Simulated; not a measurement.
# Band gap of MoS2 (layers cut from the bulk crystal) from density functionals to GW, part 2 of 2

Wanted: a ladder of band gaps for MoS2 (layers cut from the bulk crystal), from density functionals to G0W0.

Density functionals, hybrids and G0W0, plane waves, PAW. Known limits of the many-body steps: finite bands, screening cutoff and k mesh; no spin-orbit coupling in G0W0; screening cutoff under 40 eV in some runs.

So far. Step 3 (PBEsol+SOC on the 9×9×1 mesh): Over mesh and listed points the gap is 1.819 eV, direct, at k = (0.333, 0.333, 0.000). PBEsol+SOC against PBEsol: 1.819 − 1.895 = −0.076 eV, with the same mesh, set of files (read in its fully relativistic form for the spin-orbit run) and cutoff, and both edges at the same k points.

**5. G0W0@PBEsol, 9×9×1 mesh, 330 empty bands, screening to 70 eV**

G0W0 replaces the xc potential by a self-energy built once from the orbitals of the start. Levels are corrected in the window of bands that the input names, at points of the mesh.

This step: G0W0 on PBEsol, plane waves, PAW.

File input.yaml:

```yaml
crystal:
  lattice:
    - [3.1169016631, 0.0, 0.0]
    - [-1.5584508316, 2.6993160213, 0.0]
    - [0.0, 0.0, 29.5]
  atoms:
    - { symbol: S, position: [0.75, 0.25, 0.4469784991] }
    - { symbol: Mo, position: [0.0833333333, 0.9166666667, 0.499998919] }
    - { symbol: S, position: [0.75, 0.25, 0.5530215009] }
  periodic: [true, true, false]
kpoints:
  mp_grid: { grid: [9, 9, 1] }
hamiltonian:
  xc: pbesol
scf:
  occupations: { method: fixed }
  convergence: { dr2_threshold: 1.0e-10 }
gw:
  n_empty_bands: 330
  ecut_chi: 70.0
  qp_bands: [v2, c2]
  qp_kpoints: band_edges
  screening: { model: contour_deformation }
```

Launch:

```bash
$ dft run input.yaml --threads 3 --pin off --max-ram 92160MiB --backend cuda --events-out ev --progress --plain --runs-dir out --devices 1 --max-vram 13GiB
```

Numbers of over 12 decimals in the logs are rounded to 6 here.

What it wrote:

```text
[...]
GPUs: using 1 of 1 available (devices: 1).
[...]
GPU FFT provider: cuFFT
GPU libraries: cuBLAS 13.8.2, cuFFT 12.4.0, cuSOLVER 12.3.4
Crystal: 3 atoms, lattice volume = 248.198 Å³
Basis set: ecut = 420 eV, 4803 PW (Γ)
Bands: 17, of which v1, the nominal top of the filled ones, is band 13 counted from 1 (12 counted from 0)
Symmetry: 12 space group operations
[...]
1    15     -3.2003   -13.7418    -4.0069   -18.6115  0.7333    -2.3167    -2.3375  root
[...]
11    12     -8.1760   -19.9780     2.8176   -16.9117  0.6935    -8.4271    -8.4247  root
    11    13     -5.9366   -19.2345     0.4839   -18.8721  0.7295    -5.8153    -5.8151  root
    11    14     -4.0413   -16.1551    -3.6222   -20.6779  0.7271    -3.1202    -3.1407  root
    11    15     -2.9299   -12.5249    -4.2858   -17.6781  0.7314    -2.0394    -2.0625  root
[key lines of the parts left out:]
SCF converged after 10 iterations
Free energy (F): -6670.136697 eV
Fermi energy:    -5.936557 eV
```

It took 81 s on 1 × NVIDIA H100 80GB HBM3 (shared by 6 runs) with 3 threads of AMD EPYC 7R13 (Zen 3), shared host; peak memory 1.6 GiB; 2.1 min of CPU time.

Numbers from this step:

| Quantity | Value |
| --- | --- |
| bands summed | 343 |
| plane waves in the screening matrix | 317 |
| G0W0 gap over the corrected points | 2.638 eV |
| k of the valence top | 0.3333, 0.3333, 0 |
| k of the conduction bottom | 0.1111, 0.2222, 0 |
| starting gap on the mesh | 1.895 eV |
| Z at the valence top | 0.7295 |
| Z at the conduction bottom | 0.7326 |
| least direct G0W0 gap over the corrected points | 2.674 eV |

Over all 12 irreducible mesh points the G0W0 gap is 2.638 eV, from k = (0.333, 0.333, 0.000) to k = (0.111, 0.222, 0.000). The PBEsol gap of this run on the mesh is 1.895 eV. Other states bound it: the two that bound the G0W0 gap lie 1.990 eV apart in PBEsol, so state for state the correction is 2.638 − 1.990 = +0.648 eV, while gap against gap it is 2.638 − 1.895 = +0.743 eV. The program's warnings for this run: structure snapped to symmetry.

**6. Gap and time by level**

Each gap is the least one over the points named; times are wall times on shared hosts, not benchmarks. A G0W0 time includes the run's own self-consistent start. Runs with listed points see these and the mesh alone, so an edge that moves elsewhere is missed. Rows marked * are further runs, not shown as steps, whose inputs differ from the G0W0 step on the same start in the columns given; solver thresholds can differ too.

```csv
level,mesh,"files, cutoff","bands summed, screening",points,gap (eV),valence top,conduction bottom,least direct gap (eV),time
PBEsol,9×9×1,"soft_2 PAW, 420 eV",-,mesh and path,1.895,"(0.333, 0.333, 0.000)","(0.333, 0.333, 0.000)",1.895,9.3 s
PBEsol+SOC,9×9×1,"soft_2 PAW, 420 eV",-,mesh and listed points,1.819,"(0.333, 0.333, 0.000)","(0.333, 0.333, 0.000)",1.819,14 s
HSE06,9×9×1,"soft_2 PAW, 420 eV",-,mesh and listed points,2.392,"(0.333, 0.333, 0.000)","(0.333, 0.333, 0.000)",2.392,43 s
G0W0@PBEsol*,9×9×1,"soft_2 PAW, 420 eV","145, 38 eV",all 12 irreducible mesh points,2.600,"(0.333, 0.333, 0.000)","(0.111, 0.222, 0.000)",2.695,37 s
G0W0@PBEsol,9×9×1,"soft_2 PAW, 420 eV","343, 70 eV",all 12 irreducible mesh points,2.638,"(0.333, 0.333, 0.000)","(0.111, 0.222, 0.000)",2.674,81 s
```

**7. Summary of results**

| Item | Value |
| --- | --- |
| PBEsol, over mesh and path | 1.895 eV |
| PBEsol+SOC, over mesh and listed points | 1.819 eV |
| HSE06, over mesh and listed points | 2.392 eV |
| G0W0@PBEsol (343 bands, 9×9×1), over all 12 irreducible mesh points | 2.638 eV |
| known limits | finite bands, screening cutoff and k mesh; no spin-orbit coupling in G0W0; screening cutoff under 40 eV in some runs |

What this shows: The rows run from 1.819 eV (PBEsol+SOC) to 2.638 eV (G0W0@PBEsol (343 bands, 9×9×1)). They differ in bands and screening cutoff of G0W0 and the points over which the gap was sought as well as in level, so only pairs that share these are like for like. PBEsol+SOC against PBEsol: 1.819 − 1.895 = −0.076 eV, with the same mesh, set of files (read in its fully relativistic form for the spin-orbit run) and cutoff, and both edges at the same k points. The spin-orbit run sees mesh and listed points alone, so its gap is an upper bound: the coupling can move an edge off these points, the more so as this crystal has no centre of inversion, and the change over the zone, its sign included where it is small, is not known. HSE06 against PBEsol: 2.392 − 1.895 = +0.497 eV, with the same mesh, files and cutoff, and both edges at the same k points. G0W0@PBEsol (343 bands, 9×9×1) moves the gap of its own start on the mesh by 2.638 − 1.895 = +0.743 eV, with other states at the edges (they lie 1.990 eV apart at the start). Both edges that PBEsol shows over mesh and path lie at k points where levels were corrected. G0W0 has the conduction bottom at another k point than that. Levels at other points were not corrected, so a lower G0W0 gap elsewhere in the zone is not ruled out. What spin-orbit coupling does to the G0W0 levels was not computed, so no sum with the G0W0 gap is formed. For G0W0@PBEsol: from 145 bands and 38 eV to 343 bands and 70 eV the gap moves by 2.638 − 2.600 = +0.038 eV; bands and screening cutoff rise together, so their parts are not told apart. Two runs can't test a law of convergence, so the limit is not known. For G0W0@PBEsol (343 bands, 9×9×1): the program's warnings for this run: structure snapped to symmetry. For the further run with 145 bands on the 9×9×1 mesh, the program warns: structure snapped to symmetry. The G0W0 runs are scalar-relativistic. No pair of G0W0 runs that differ in the mesh alone is shown (9×9×1 is a supercell whose nearest images lie 28 Å apart), so the error from the mesh is not known here. G0W0 is shown with one set of atomic data (soft_2 PAW), so the error from the files is not known here. A screening cutoff under 40 eV is crude: G0W0@PBEsol with 145 bands at 38 eV.

[Paths, hosts, dates, memory and timing lines, banners, echoed tables and standing remarks are left out of the program output.]

[Logs are printed without paths, hosts, clocks, repeated set-up lines and the standing remarks that a program may print on its own settings, such as how far it seeks lower states.]

[Runs of the session that timed out or met a known fault of the program may be left out.]

[Cells called generated may have been cut or substituted from an entry of the Crystallography Open Database or the Materials Project.]

[Hosts, paths, dates, database ids (printed as entryN), source tags and the programs' standing remarks are cut or masked in the printed files.]
